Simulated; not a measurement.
# Mg_B (0) in a 54-atom cell of BP (F-43m), part 2 of 2

Aim: the structure, spin and electronic states of Mg_B in BP (F-43m) with charge 0. The model is a cell of 54 host atoms with 1 B taken out and 1 Mg put in.

Plane-wave PAW DFT, r2SCAN; relaxation and single points of a defect supercell.

So far: Starting point; Geometry, r2SCAN.

## 3. Levels and charges at this geometry

Level of this step: plane-wave PAW DFT, r2SCAN; single point of a neutral defect supercell on the structure relaxed with r2SCAN; PAW set soft_1.

This run also reports how far each state near the gap is spread, and the spin density at the nuclei.

File q0_M1.point/input.yaml:

```yaml
crystal:
  checkpoint: "../q0_M1.relax.run"
  host: checkpoint
basis:
  ecutwfc: 500
  xc_grid: 2
hamiltonian:
  xc: r2scan
  pseudopotentials: { kind: paw, paw: { folder: soft_1 } }
kpoints:
  mp_grid: { grid: [2, 2, 2], shift: [0.5, 0.5, 0.5] }
magnetization:
  spin_polarized: true
  initial_magnetization: 1
  spin_locking: { lock_magnetization: hard }
scf:
  occupations: { method: fixed }
  max_iter: 80
output:
  forces: true
  eigenvalues: true
  charged_corrections:
    epsilon: 9.31
    static_epsilon: 9.42
    defect_position: [0.666667, 0.333333, 0.666667]
  eigenstates: { localisation: true }
  populations: true
  efg: {}
checkpoint:
  read: "../q0_M1.relax.run"
  write: "../q0_M1.point.run"
  compress: false
  write_wavefunctions: false
  write_every: 100000
```

Started as:

```console
$ dft run input.yaml --threads 4 --pin off --max-ram 7536MiB --backend cpu --events-out ev --progress --plain --runs-dir out
```

Numbers of over 12 decimals in the logs are rounded to 6 here.

Output:

```text
[...]
crystal.checkpoint: the structure is that of <dir>, a `relax` run, at its step 9: its result, under r2scan at a charge of 0 e; 54 atoms read, 0 with a starting moment; crystal.structure_sha256 for this input is
[...]
Crystal: 54 atoms, lattice volume = 630.129 Å³
Basis set: ecut = 500 eV, 16049 PW (Γ), exchange–correlation on 144×144×144 points (8 copies of the dense FFT grid, shifted against one another)
Bands: 166, of which v1, the nominal top of the filled ones, is band 112 counted from 1 (111 counted from 0)
Symmetry: 1 space group operations
[...]
k-points: 4 of 8 (time reversal used)
[...]
Stability of the state it starts from, as read at its close in the collinear treatment: not read, because the mixer in use, unlike msr1, does not test its closes by its own steps (another_mixer); its run was given moments
Starting moments: Σ|m| = 1 μB on 54 of 54 sites; this step starts from the density that it was given
[...]
SCF iter   1: F=—  HF=-26515.629063 eV  |F-HF|=—  |Δ(HF+E_count)|=         —  Δρ=1.08e-7 (↑1.08e-7 ↓1.03e-7)  dr2=2.34e-10  dr2_τ=1.40e-12  dr2_m=1.60e-12  M=1.000 μB ∫|m|=1.087 μB  β_m=1.20  ethr=1.00e-12  ⟨swp⟩=3.2  Hψ=3124  notcnv=0
[...]
SCF iter   2: F=-26515.629063 eV  HF=-26515.629063 eV  |F-HF|=5.09e-11  |Δ(HF+E_count)|=  3.27e-11  Δρ=8.24e-8 (↑7.89e-8 ↓8.24e-8)  dr2=1.40e-10  dr2_τ=7.83e-13  dr2_m=1.82e-12  M=1.000 μB ∫|m|=1.087 μB  ethr=1.00e-12  ⟨swp⟩=2.0  Hψ=1368  notcnv=0
SCF 1 converged in 2 iterations: F = -26515.629063 eV  dr2 = 1.40e-10
[...]
this state was not tested for a lower state beside it, because the mixer in use, unlike msr1, does not test its closes by its own steps (another_mixer; see scf.mixing.algorithm and scf.lower_state_search)
SCF converged after 2 iterations
Magnetization: 1.0000 μB (112.0000 up, 111.0000 down)
Absolute magnetization: 1.0878 μB (∫|ρ↑−ρ↓|, with the PAW one-centre terms)
[...]
Per-site moments (μB) at R_I (Å): [(0.000480118, 0.809246), (0.017511, 0.795091), (0.000570867, 0.809394), [... 51 left out ...]
Free energy (F): -26515.629063 eV
[...]
Internal energy: -26515.629063 eV  (E = F + TS)
E sigma→0 (E₀):  -26515.629063 eV
Fermi energy:    9.790204 (↑ 9.583350, ↓ 9.790204) eV
[...]
--- Forces (eV/Å), atoms counted from 1 ---
  atom   1  B      0.00064435    -0.00109679     0.00115846
  atom   2  P      0.00249049     0.00060587     0.00265924
  [... 6 atoms left out ...]
  atom   9  B     -0.00463427    -0.00168851    -0.00401720
  [... 12 atoms left out ...]
  atom  22  P      0.00515319     0.00236357     0.00552641
  [... 1 atom left out ...]
  atom  24  P      0.01358073     0.00787118     0.00779788
  [... 3 atoms left out ...]
  atom  28  P      0.01106185     0.00630830     0.01537632
  [... 6 atoms left out ...]
  atom  35  B     -0.00148686    -0.00482048    -0.00341818
  [... 4 atoms left out ...]
  atom  40  P      0.00814465     0.00664055     0.01472122
  [... 4 atoms left out ...]
  atom  45  B     -0.00234653    -0.00151414     0.00340796
  [... 1 atom left out ...]
  atom  47  Mg    -0.00998643    -0.00331242    -0.01375538
  [... 3 atoms left out ...]
  atom  51  B     -0.00209296    -0.00428292    -0.00358920
  [... 1 atom left out ...]
  atom  53  B     -0.00854628    -0.00869087    -0.01002900
  [... 1 atom left out ...]
  max |Σ_I F_I| component: 4.24e-3 eV/Å
--- PAW observables at the nuclei: V_zz in 10²¹ V/m², potentials from the cell's mean, atoms counted from 1 ---
  [... 16 lines on atoms farther from the defect left out ...]
  atom   9  B  V_zz =    -0.122735   η = 0.1809   by run symmetry: allowed
            electrostatic potential = -325.989987 V   contact ρ = 485.089320 e/Å³   contact ρ_s (e/Å³): all electrons -0.001201, valence +0.012564
  [... 24 lines on atoms farther from the defect left out ...]
  atom  22  P  V_zz =   -10.216785   η = 0.0254   by run symmetry: allowed
[...]
atom  24  P  V_zz =    -7.160308   η = 0.0644   by run symmetry: allowed
[...]
atom  28  P  V_zz =    -5.031632   η = 0.0243   by run symmetry: allowed
[...]
atom  35  B  V_zz =    +0.053854   η = 0.6593   by run symmetry: allowed
[...]
atom  40  P  V_zz =    -6.411163   η = 0.0664   by run symmetry: allowed
[...]
atom  45  B  V_zz =    -0.282506   η = 0.5882   by run symmetry: allowed
[...]
atom  47  Mg V_zz =    -1.224441   η = 0.6304   by run symmetry: allowed
[...]
atom  51  B  V_zz =    -0.044905   η = 0.5864   by run symmetry: allowed
[...]
atom  53  B  V_zz =    -0.179557   η = 0.1031   by run symmetry: allowed
[...]
--- Band table (eV; the first three rows and the last of 8) ---
[...]
[... further k-points left out ...]
--- Löwdin populations: 54 sites ---
  site symbol       q [e]    m [muB]
     0      B      3.6363     0.0004
     1      P      4.2585     0.0326
  [... 6 atoms left out ...]
     8      B      3.6525     0.0158
  [... 12 atoms left out ...]
    21      P      4.8918     0.0053
  [... 1 atom left out ...]
    23      P      4.8150     0.1428
  [... 3 atoms left out ...]
    27      P      4.7663     0.2230
  [... 6 atoms left out ...]
    34      B      3.6477     0.0271
  [... 4 atoms left out ...]
    39      P      4.7975     0.1716
  [... 4 atoms left out ...]
    44      B      3.6533     0.0104
  [... 1 atom left out ...]
    46     Mg      8.5419    -0.0008
  [... 3 atoms left out ...]
    50      B      3.6502     0.0214
  [... 1 atom left out ...]
    52      B      3.6589     0.0028
  [... 1 atom left out ...]
  spilling = 0.008440 (of n_electrons = 223.000000)
```

Run time: 54 s. Hardware: 4 threads of Arm Neoverse V2, shared host; peak memory 3 GiB; 3.5 min of CPU time.

States next to the filling edge at the first k-point, on the run's own zero (eigenstates.tsv). The participation number counts the atoms that a state is spread over, of 54; bands count from 0.

| spin | band | energy (eV) | occupation | participation | largest share on | share |
| --- | --- | --- | --- | --- | --- | --- |
| down | 105 | 7.989 | 1.00 | 45.2 | P22 | 0.04 |
| down | 106 | 7.995 | 1.00 | 44.8 | P42 | 0.04 |
| down | 107 | 8.654 | 1.00 | 40.7 | P24 | 0.05 |
| down | 108 | 8.665 | 1.00 | 40.8 | P28 | 0.06 |
| down | 109 | 9.143 | 1.00 | 10.9 | P22 | 0.25 |
| down | 110 | 9.790 | 1.00 | 15.2 | P24 | 0.18 |
| down | 111 | 9.836 | 0.00 | 15.3 | P28 | 0.19 |
| down | 112 | 11.221 | 0.00 | 50.9 | P44 | 0.03 |
| down | 113 | 11.224 | 0.00 | 51.3 | P54 | 0.03 |
| down | 114 | 11.231 | 0.00 | 52.0 | P8 | 0.03 |
| down | 115 | 11.503 | 0.00 | 46.7 | P42 | 0.03 |
| up | 106 | 7.979 | 1.00 | 40.2 | P22 | 0.05 |
| up | 107 | 8.575 | 1.00 | 37.6 | P28 | 0.08 |
| up | 108 | 8.590 | 1.00 | 38.4 | P24 | 0.07 |
| up | 109 | 9.084 | 1.00 | 10.8 | P22 | 0.26 |
| up | 110 | 9.550 | 1.00 | 20.4 | P28 | 0.15 |
| up | 111 | 9.583 | 1.00 | 18.1 | P24 | 0.16 |
| up | 112 | 11.194 | 0.00 | 50.3 | P44 | 0.03 |
| up | 113 | 11.202 | 0.00 | 51.3 | P54 | 0.03 |
| up | 114 | 11.207 | 0.00 | 51.8 | P8 | 0.03 |
| up | 115 | 11.485 | 0.00 | 47.2 | P42 | 0.03 |
| up | 116 | 11.489 | 0.00 | 46.9 | P46 | 0.03 |

Löwdin populations of the atoms near the centre, and their excess over far atoms of the same element, which can also hold differences between inequivalent host sites (the log counts sites from 0):

| atom | distance from the centre (Å) | electrons | excess |
| --- | --- | --- | --- |
| Mg47 | 0.03 | 8.542 | - |
| P22 | 2.21 | 4.892 | 0.612 |
| P24 | 2.27 | 4.815 | 0.535 |
| P40 | 2.27 | 4.798 | 0.518 |
| P28 | 2.28 | 4.766 | 0.486 |
| B51 | 3.23 | 3.650 | 0.015 |
| B35 | 3.24 | 3.648 | 0.012 |
| B9 | 3.24 | 3.653 | 0.017 |

The largest moments in the atoms' spheres: P28 0.07, P40 0.05, P24 0.05, Mg47 0.03, B5 0.02, P16 0.02 μB.

Contact couplings A = (2/3) μ0 ge μB gN μN ρs / (2S h), for each element's most abundant magnetic isotope:

| atom | isotope | distance from the centre (Å) | contact spin density (e/Å³) | A (MHz) |
| --- | --- | --- | --- | --- |
| P28 | 31P | 2.28 | 0.425 | 114.2 |
| P40 | 31P | 2.27 | 0.313 | 84.1 |
| P24 | 31P | 2.27 | 0.251 | 67.5 |
| P2 | 31P | 4.94 | 0.107 | 28.8 |
| P34 | 31P | 4.94 | 0.0932 | 25.0 |
| P32 | 31P | 4.94 | 0.0846 | 22.7 |
| P4 | 31P | 4.94 | 0.0734 | 19.7 |
| P16 | 31P | 4.94 | 0.0686 | 18.4 |
| P20 | 31P | 4.93 | 0.0612 | 16.4 |
| P22 | 31P | 2.21 | -0.0303 | -8.1 |

From the caveats of place-levels on the r2SCAN run of this state at a 2×2×2 shifted mesh, each cut to its opening words:

- charge 0 (1 μB): its alignment with the host at atomic sites is doubtful: the mean over the far sites moves by +0.0710 eV from their farther parts to their nearer, more than [...]
- charge 0 (1 μB): the far atoms show a dipole or second moment of the defect's charge, for which the correction takes or leaves out 0.056 eV: further moments aren't read, and [...]
- charge 0 (1 μB): filled levels lie above empty ones at the fixed electron count
- charge 0 (1 μB): flagged: stability check not made

## 4. Results

```yaml
charge: 0
total_moment: 1.00 μB, locked in the input
energy_gained_in_the_first_finished_relaxation_of_this_state_as_set_up: 6.24 eV, from the randomly displaced start
largest_displacement_from_the_ideal_sites: 0.32 Å
neighbours_of_mg47: P 2.24, P 2.26, P 2.26, P 2.27, B 3.22, B 3.22, B 3.22, B 3.23, B 3.24, B 3.24, B 3.25, B 3.25, B 3.25, B 3.27 Å
move_of_mg47_off_its_site: 0.04 Å
states_at_the_filling_edge: highest filled above lowest empty
```

What this shows: At charge 0 the cell relaxes by 6.24 eV from its start (a figure that depends in part on that start) in its first finished relaxation; after the last one (r2SCAN) atoms stand up to 0.32 Å from the ideal sites. place-levels (r2SCAN) holds charge 0 at 1 μB, and puts (+1/0) at 0.04 eV and (0/−1) at 0.51 eV above the valence top, with a gap of 1.41 eV. The energy fell by 6.238 eV from the randomly displaced start; against the sites as typed, P28 ends farthest off, by 0.32 Å, once the mean shift is taken out. Under r2SCAN at a 2×2×2 shifted mesh, the highest filled level lies above the lowest empty one, over k-points or spin channels, which fixed occupations don't describe. Limits: r2SCAN makes the gap too small and tends to spread out bound carriers.

[Logs are printed without paths, hosts, clocks, repeated set-up lines and the standing remarks that a program may print on its own settings, such as how far it seeks lower states.]

[Hosts, paths, dates, database ids (printed as entryN), source tags and the programs' standing remarks are cut or masked in the printed files.]

[A defect's name tells the site on which it was built; relaxed atoms can leave that site.]

[For some hosts the program warned that the k-mesh of the response run may be too coarse for force constants and the static dielectric constant; such warnings are not shown here.]
